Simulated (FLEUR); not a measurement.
# MnGa4: parallel and opposed starts

A self-consistent run ends on one state, which hangs on the start. Several orders of MnGa4 are started in FLEUR and their energies compared.

Method: PBE; all-electron FLAPW, Dirac cores, scalar-relativistic bands, in FLEUR MaX-R8.1.

The experiments to compare with:

“Antiferromagnetic ground state in the MnGa4 intermetallic compound” (2018, arxiv:1802.03256) reports for MnGa4, cubic PtHg4 type, by neutron powder diffraction (annealed stoichiometric polycrystalline sample, 1.5 K): moment (ordered moment per Mn) 0.8 ± 0.03 μB.

## 1. Set-up

Symmetry: Im-3m, No. 229, cubic system. The conventional cell has a = 5.544 Å, b = 5.544 Å, c = 5.544 Å, α = 90.00°, β = 90.00°, γ = 90.00°. Nearest to Mn lie 8 Ga at 2.40 Å. Nearest to Ga lie 2 Mn at 2.40 Å. Farther neighbours are not listed.

Structure file:

```cif
data_structure
_symmetry_space_group_name_H-M 'Im-3m'
_symmetry_Int_Tables_number 229
_cell_length_a 5.5437
_cell_length_b 5.5437
_cell_length_c 5.5437
_cell_angle_alpha 90.000
_cell_angle_beta 90.000
_cell_angle_gamma 90.000
_cell_volume 170.38
loop_
_atom_site_label
_atom_site_type_symbol
_atom_site_symmetry_multiplicity
_atom_site_Wyckoff_symbol
_atom_site_fract_x
_atom_site_fract_y
_atom_site_fract_z
_atom_site_occupancy
Mn1 Mn 2 a 0.00000 0.00000 0.00000 1
Ga1 Ga 8 c 0.25000 0.25000 0.75000 1
```

The cell comes from a database of computed structures and need not be the stable phase.

## 2. Start 1: ferro +

The parallel start comes first: it shows whether parallel moments hold.

inpgen writes inp.xml from crystal.txt; cutoffs, mixing, functional, smearing and local orbitals are then set in the file. The k list default-1 (kpts.xml, not shown) is a Γ-centred 8×8×8 mesh; where the ranks do not divide the number of points, some are split in two of half the weight.

inp.xml

```
<?xml version="1.0" encoding="UTF-8" standalone="no"?>
<fleurInput fleurInputVersion="0.39">
   <comment>
      MnGa4
   </comment>
   <calculationSetup>
      <cutoffs Kmax="3.71" Gmax="11.1" GmaxXC="11.1" numbands="0"/>
      <scfLoop itmax="90" minDistance="0.00002" maxIterBroyd="15" imix="Anderson" alpha="0.05" precondParam="0.0" spinf="2.0" sdNocoIR="T"/>
      <coreElectrons ctail="T" frcor="F" kcrel="0" coretail_lmax="0"/>
      <xcFunctional name="pbe" relativisticCorrections="F"/>
      <magnetism jspins="2"/>
      <soc l_soc="F" theta="0.0" phi="0.0" spav="F"/>
      <expertModes spex="0" secvar="F"/>
      <geometryOptimization l_f="F" forcealpha="1.0" forcemix="BFGS" epsdisp="0.00001" epsforce="0.00001"/>
      <ldaU l_linMix="F" mixParam="0.05" spinf="1.0"/>
   </calculationSetup>
   <cell>
      <bzIntegration valenceElectrons="67.0" mode="hist" fermiSmearingEnergy="0.00183747">
         <kPointListSelection listName="default-1"/>
         <xi:include xmlns:xi="http://www.w3.org/2001/XInclude" href="kpts.xml"> </xi:include>
      </bzIntegration>
      <xi:include xmlns:xi="http://www.w3.org/2001/XInclude" href="sym.xml"> </xi:include>
      <bulkLattice scale="1.0">
         <bravaisMatrix>
            <row-1>   -5.2380645516314432     5.2380645516314432     5.2380645516314432</row-1>
            <row-2>    5.2380645516314432    -5.2380645516314432     5.2380645516314432</row-2>
            <row-3>    5.2380645516314432     5.2380645516314432    -5.2380645516314432</row-3>
         </bravaisMatrix>
      </bulkLattice>
   </cell>
   <atomSpecies>
      <species name="Manganese 3.501" element="Mn" atomicNumber="25">
         <mtSphere radius="2.21" gridPoints="731" logIncrement="0.017"/>
         <atomicCutoffs lmax="8" lnonsphr="6"/>
         <electronConfig flipSpins="F">
            <coreConfig>(1s1/2) (2s1/2) (2p1/2) (2p3/2)</coreConfig>
            <valenceConfig>(3s1/2) (3p1/2) (3p3/2) (4s1/2) (3d3/2) (3d5/2)</valenceConfig>
            <stateOccupation state="(3d3/2)" spinUp="1.2505" spinDown="0.7495"/>
            <stateOccupation state="(3d5/2)" spinUp="3.0" spinDown="0.0"/>
         </electronConfig>
         <energyParameters s="4" p="4" d="3" f="4"/>
         <lo type="SCLO" l="0" n="3" eDeriv="0"/>
         <lo type="SCLO" l="1" n="3" eDeriv="0"/>
      </species>
      <species name="Gallium (Ga)" element="Ga" atomicNumber="31">
         <mtSphere radius="2.21" gridPoints="731" logIncrement="0.017"/>
         <atomicCutoffs lmax="8" lnonsphr="6"/>
         <electronConfig flipSpins="F">
            <coreConfig>(1s1/2) (2s1/2) (2p1/2) (2p3/2) (3s1/2) (3p1/2) (3p3/2)</coreConfig>
            <valenceConfig>(4s1/2) (3d3/2) (3d5/2) (4p1/2) (4p3/2)</valenceConfig>
            <stateOccupation state="(4p1/2)" spinUp="0.166667" spinDown="0.166667"/>
            <stateOccupation state="(4p3/2)" spinUp="0.333333" spinDown="0.333333"/>
         </electronConfig>
         <energyParameters s="4" p="4" d="3" f="4"/>
      </species>
   </atomSpecies>
   <atomGroups>
      <atomGroup species="Manganese 3.501">
         <relPos label="                   1">.0000000000 .0000000000 .0000000000</relPos>
         <force calculate="T" relaxXYZ="TTT"/>
      </atomGroup>
      <atomGroup species="Gallium (Ga)">
         <relPos label="                   2">.0000000000 .0000000000 1.000/2.000</relPos>
         <relPos label="                   3">.0000000000 1.000/2.000 .0000000000</relPos>
         <relPos label="                   4">1.000/2.000 .0000000000 .0000000000</relPos>
         <relPos label="                   5">1.000/2.000 1.000/2.000 1.000/2.000</relPos>
         <force calculate="T" relaxXYZ="TTT"/>
      </atomGroup>
   </atomGroups>
   <output dos="F" band="F" slice="F">
      <bandDOS minEnergy="-.5*Htr" maxEnergy="0.5*Htr" sigma="0.015" storeEVData="T"/>
      <plotting iplot="0" polar="F">
         <plot TwoD="T" vec1="  1.0  0.0  0.0" vec2="  0.0  1.0  0.0" vec3="  0.0  0.0  1.0" zero="  0.0  0.0  0.0" file="plot"/>
      </plotting>
      <moessbauerParams electricFieldGradient="F" isomerShift="F" coreHyperfine="F" valenceHyperfine="F"/>
   </output>
</fleurInput>
```

crystal.txt

```
MnGa4
&input film=F cartesian=F /
-2.77186439000  2.77186439000  2.77186439000
2.77186439000  -2.77186439000  2.77186439000
2.77186439000  2.77186439000  -2.77186439000
1.8897261246
1.0 1.0 1.0

5
25 0.00000000000  0.00000000000  0.00000000000 : 3.501
31 0.00000000000  0.00000000000  0.50000000000
31 0.00000000000  0.50000000000  0.00000000000
31 0.50000000000  0.00000000000  0.00000000000
31 0.50000000000  0.50000000000  0.50000000000

&kpt div1=8 div2=8 div3=8 gamma=T /
```

Started as:

```console
> OMP_NUM_THREADS=1 inpgen -f crystal.txt > inpgen.log  # inp.xml is then edited as shown
> OMP_NUM_THREADS=1 mpirun -n 4 fleur_MPI > fleur.log
```

Output:

```text
Welcome to FLEUR        (www.flapw.de)
      MaX-Release 8.1          (www.max-centre.eu)

 ========== k-point set info ==========
 Selected k-point list: default-1
 k-point list type: mesh
 0 x 0 x 0
 Number of k points: 32

 ------------Calculation Setup---------------------------
 Number of MPI-tasks      :            4
 Number of PE/node        :            4
 Number of OMP-threads    :            1
 k-points in parallel     :            4
 pe's per k-point         :            1
 No of k-point loops      :            8
 Eigenvalue solver        :       lapack
 Number of basis functions:          561
 Approximate size of matrices (H+S) per k-point:         0.005 GB
 --------------------------------------------------------
 Iteration:     1   Distance:      22.13061909 me/bohr^3
 Iteration:     2   Distance:      18.66771618 me/bohr^3
 Iteration:     3   Distance:      17.50065598 me/bohr^3
 Iteration:     4   Distance:      19.70264452 me/bohr^3
 Iteration:     5   Distance:      10.24768880 me/bohr^3
 Iteration:     6   Distance:       6.27465404 me/bohr^3
 Iteration:     7   Distance:       4.92011079 me/bohr^3
 Iteration:     8   Distance:       3.73023018 me/bohr^3
 Iteration:     9   Distance:       3.28047202 me/bohr^3
 Iteration:    10   Distance:       2.84523560 me/bohr^3
 Iteration:    11   Distance:       1.35327480 me/bohr^3
 Iteration:    12   Distance:       0.99953986 me/bohr^3
 Iteration:    13   Distance:       0.33342429 me/bohr^3
 Iteration:    14   Distance:       0.24358067 me/bohr^3
 Iteration:    15   Distance:       0.08499155 me/bohr^3
 Iteration:    16   Distance:       0.08257220 me/bohr^3
 Iteration:    17   Distance:       0.07831547 me/bohr^3
 Iteration:    18   Distance:       0.01713928 me/bohr^3
 Iteration:    19   Distance:       0.01435999 me/bohr^3
 Iteration:    20   Distance:       0.03243431 me/bohr^3
 Iteration:    21   Distance:       0.00951192 me/bohr^3
 Iteration:    22   Distance:       0.00556196 me/bohr^3
 Iteration:    23   Distance:       0.00231433 me/bohr^3
 Iteration:    24   Distance:       0.00040785 me/bohr^3
 Iteration:    25   Distance:       0.00027719 me/bohr^3
 Iteration:    26   Distance:       0.00006618 me/bohr^3
 Iteration:    27   Distance:       0.00000684 me/bohr^3

 ********************************************************************
 Run finished successfully
 Stop message:
   all done
 ********************************************************************

--- out.xml (last complete iteration) ---
<iteration numberForCurrentRun="   27" overallNumber="   27">
         <energyParameters units="Htr">
            <atomicEP atomType="1" spin="1" branch="4s" branchLowest="-2.63" branchHighest="2.19" value="0.0609374045"/>
            <atomicEP atomType="1" spin="1" branch="4p" branchLowest="-1.46" branchHighest="2.77" value="0.1825571198"/>
            <atomicEP atomType="1" spin="1" branch="3d" branchLowest="-9.99" branchHighest="0.41" value="0.2008424633"/>
            <atomicEP atomType="1" spin="1" branch="4f" branchLowest="-9.99" branchHighest="3.59" value="0.4856549028"/>
            <loAtomicEP atomType="1" spin="1" branch="3s" branchLowest="-26.82" branchHighest="-2.63" value="-2.6468053495"/>
            <loAtomicEP atomType="1" spin="1" branch="3p" branchLowest="-22.64" branchHighest="-1.46" value="-1.5000810647"/>
            <atomicEP atomType="2" spin="1" branch="4s" branchLowest="-5.02" branchHighest="1.21" value="-0.0065681069"/>
            <atomicEP atomType="2" spin="1" branch="4p" branchLowest="-3.21" branchHighest="1.88" value="0.1802126755"/>
            <atomicEP atomType="2" spin="1" branch="3d" branchLowest="-9.99" branchHighest="-0.24" value="-0.2764460013"/>
            <atomicEP atomType="2" spin="1" branch="4f" branchLowest="-9.99" branchHighest="3.66" value="0.5266294559"/>
            <atomicEP atomType="1" spin="2" branch="4s" branchLowest="-2.60" branchHighest="2.21" value="0.0687784237"/>
            <atomicEP atomType="1" spin="2" branch="4p" branchLowest="-1.43" branchHighest="2.80" value="0.1895044934"/>
            <atomicEP atomType="1" spin="2" branch="3d" branchLowest="-9.99" branchHighest="0.44" value="0.2199244797"/>
            <atomicEP atomType="1" spin="2" branch="4f" branchLowest="-9.99" branchHighest="3.62" value="0.4918501207"/>
            <loAtomicEP atomType="1" spin="2" branch="3s" branchLowest="-26.81" branchHighest="-2.60" value="-2.6184169121"/>
            <loAtomicEP atomType="1" spin="2" branch="3p" branchLowest="-22.63" branchHighest="-1.43" value="-1.4723164463"/>
            <atomicEP atomType="2" spin="2" branch="4s" branchLowest="-5.02" branchHighest="1.21" value="-0.0078064576"/>
            <atomicEP atomType="2" spin="2" branch="4p" branchLowest="-3.21" branchHighest="1.88" value="0.1788300380"/>
            <atomicEP atomType="2" spin="2" branch="3d" branchLowest="-9.99" branchHighest="-0.24" value="-0.2765982886"/>
            <atomicEP atomType="2" spin="2" branch="4f" branchLowest="-9.99" branchHighest="3.66" value="0.5251774640"/>
         </energyParameters>
         <bandgap value="0.0298407161" units="eV"/>
         <sumValenceSingleParticleEnergies value="-23.0358823112" units="Htr"/>
         <FermiEnergy value="0.2760592740" units="Htr"/>
         <valenceDensity>
            <mtCharges spin="1">
               <mtCharge atomType="1" total="7.2232041" s="1.1389409" p="3.1529931" d="2.9240972" f="0.0055578"/>
               <mtCharge atomType="2" total="5.6537971" s="0.4036264" p="0.3052290" d="4.9383958" f="0.0052426"/>
            </mtCharges>
            <mtCharges spin="2">
               <mtCharge atomType="1" total="6.5163255" s="1.1362143" p="3.1522028" d="2.2209463" f="0.0052482"/>
               <mtCharge atomType="2" total="5.6646549" s="0.4101319" p="0.3100322" d="4.9386819" f="0.0046956"/>
            </mtCharges>
            <spinDependentCharge spin="1" total="33.8379152" interstitial="3.9995226" mtSpheres="29.8383927"/>
            <spinDependentCharge spin="2" total="33.1620848" interstitial="3.9871398" mtSpheres="29.1749449"/>
            <totalCharge value="67.0000000000"/>
         </valenceDensity>
         <coreStates atomType="     1" atomicNumber=" 25" spin="1" kinEnergy="    526.9657178898" eigValSum="   -330.4650985505" lostElectrons=" 0.000000">
            <state n="1" l="0" j="0.5" energy="-235.7168652417" weight="1.0000000000"/>
            <state n="2" l="0" j="0.5" energy="-26.8227068488" weight="1.0000000000"/>
            <state n="2" l="1" j="0.5" energy="-22.8973001650" weight="1.0000000000"/>
            <state n="2" l="1" j="1.5" energy="-22.5141131475" weight="2.0000000000"/>
         </coreStates>
         <coreStates atomType="     1" atomicNumber=" 25" spin="2" kinEnergy="    527.0887296053" eigValSum="   -330.4267710474" lostElectrons=" 0.000000">
            <state n="1" l="0" j="0.5" energy="-235.7169568460" weight="1.0000000000"/>
            <state n="2" l="0" j="0.5" energy="-26.8109950336" weight="1.0000000000"/>
            <state n="2" l="1" j="0.5" energy="-22.8885587805" weight="1.0000000000"/>
            <state n="2" l="1" j="1.5" energy="-22.5051301936" weight="2.0000000000"/>
         </coreStates>
         <coreStates atomType="     2" atomicNumber=" 31" spin="1" kinEnergy="    924.1952089176" eigValSum="   -555.8815917341" lostElectrons=" 0.001001">
            <state n="1" l="0" j="0.5" energy="-375.4165186469" weight="1.0000000000"/>
            <state n="2" l="0" j="0.5" energy="-45.9537564700" weight="1.0000000000"/>
            <state n="2" l="1" j="0.5" energy="-40.6301542893" weight="1.0000000000"/>
            <state n="2" l="1" j="1.5" energy="-39.6139156694" weight="2.0000000000"/>
            <state n="3" l="0" j="0.5" energy="-5.0203517324" weight="1.0000000000"/>
            <state n="3" l="1" j="0.5" energy="-3.2999100193" weight="1.0000000000"/>
            <state n="3" l="1" j="1.5" energy="-3.1665346187" weight="2.0000000000"/>
         </coreStates>
         <coreStates atomType="     2" atomicNumber=" 31" spin="2" kinEnergy="    924.1945606226" eigValSum="   -555.8819647042" lostElectrons=" 0.001002">
            <state n="1" l="0" j="0.5" energy="-375.4165593279" weight="1.0000000000"/>
            <state n="2" l="0" j="0.5" energy="-45.9537743541" weight="1.0000000000"/>
            <state n="2" l="1" j="0.5" energy="-40.6301818019" weight="1.0000000000"/>
            <state n="2" l="1" j="1.5" energy="-39.6139424917" weight="2.0000000000"/>
            <state n="3" l="0" j="0.5" energy="-5.0204027333" weight="1.0000000000"/>
            <state n="3" l="1" j="0.5" energy="-3.2999696285" weight="1.0000000000"/>
            <state n="3" l="1" j="1.5" energy="-3.1665959376" weight="2.0000000000"/>
         </coreStates>
         <allElectronCharges>
            <spinDependentCharge spin="1" total="74.8379152" interstitial="4.0034537" mtSpheres="70.8344615"/>
            <spinDependentCharge spin="2" total="74.1620848" interstitial="3.9910750" mtSpheres="70.1710098"/>
            <totalCharge value="148.9999999434"/>
         </allElectronCharges>
         <magneticMomentsInMTSpheres units="muBohr">
            <globalMagMoment atomType="1" vec="0.00000   0.00000   0.70688"/>
            <localMagMoment atomType="1" vec="0.00000   0.00000   0.70688"/>
            <globalMagMoment atomType="2" vec="0.00000   0.00000  -0.01086"/>
            <localMagMoment atomType="2" vec="0.00000   0.00000  -0.01086"/>
         </magneticMomentsInMTSpheres>
         <moessbauerParams unitsHFF="kG" unitsIS="e/bohr^3" unitsEFG="Htr/bohr^2">
         </moessbauerParams>
         <totalEnergy value="    -8935.1580666270" units="Htr">
            <sumOfEigenvalues value="    -5130.9819776623">
               <coreElectrons value="-5107.9460953510"/>
               <valenceElectrons value="-23.0358823112"/>
            </sumOfEigenvalues>
            <densityCoulombPotentialIntegral value="-13773.1645791750"/>
            <densityEffectivePotentialIntegral value="-14234.7717687872"/>
            <chargeDenXCDenIntegral value="-355.0957162911"/>
            <FockExchangeEnergyValence value="0.0000000000"/>
            <FockExchangeEnergyCore value="0.0000000000"/>
            <atomTypeDependentContributions atomType="1">
               <electronNucleiInteractionDifferentMTs value="1380.6787111200"/>
               <MadelungTerm value="-9.3202699641"/>
            </atomTypeDependentContributions>
            <atomTypeDependentContributions atomType="2">
               <electronNucleiInteractionDifferentMTs value="9349.2534862149"/>
               <MadelungTerm value="-58.0173845743"/>
            </atomTypeDependentContributions>
            <tkbTimesEntropy value="0.0005511355"/>
            <freeEnergy value="-8935.1586177625"/>
            <extrapolationTo0K value="-8935.1583421947"/>
         </totalEnergy>
         <densityConvergence units="me/bohr^3">
            <chargeDensity spin="1" distance="0.0000049594"/>
            <chargeDensity spin="2" distance="0.0000034497"/>
            <overallChargeDensity distance="0.0000051136"/>
            <spinDensity distance="0.0000068442"/>
         </densityConvergence>
      </iteration>
```

Elapsed: 44 s, on 4 MPI ranks of AMD EPYC 9R14 (Zen 4), shared host; peak memory 0.28 GiB; 2.9 min of CPU time.

Spin moment in the muffin-tin sphere by atom:

```csv
atom,spin moment in the muffin-tin sphere (μB)
Mn1,0.707
Ga2,-0.011
Ga3,-0.011
Ga4,-0.011
Ga5,-0.011
```

This step gave:

| Property | Result |
| --- | --- |
| free energy | -243138.0523 eV |
| program's band gap on this mesh (in a metal only a level spacing) | 0.02984 eV |
| magnetization | 0.6758 μB |
| final state | ferromagnetic |

After 27 cycles the largest moment stands at 0.707 μB.

(Continued in part 2 of 3.)

[Logs and program files are shortened in this print: banners, set-up blocks, solver, clock and traceback lines can be left out without a mark of their own.]

[Logs are printed without paths, hosts, clocks, repeated set-up lines and the standing remarks that a program may print on its own settings, such as how far it seeks lower states.]

[Hosts, paths, dates, database ids (printed as entryN), source tags and the programs' standing remarks are cut or masked in the printed files.]

[Where a cell is said to come from a database of computed structures, the database is the Materials Project.]
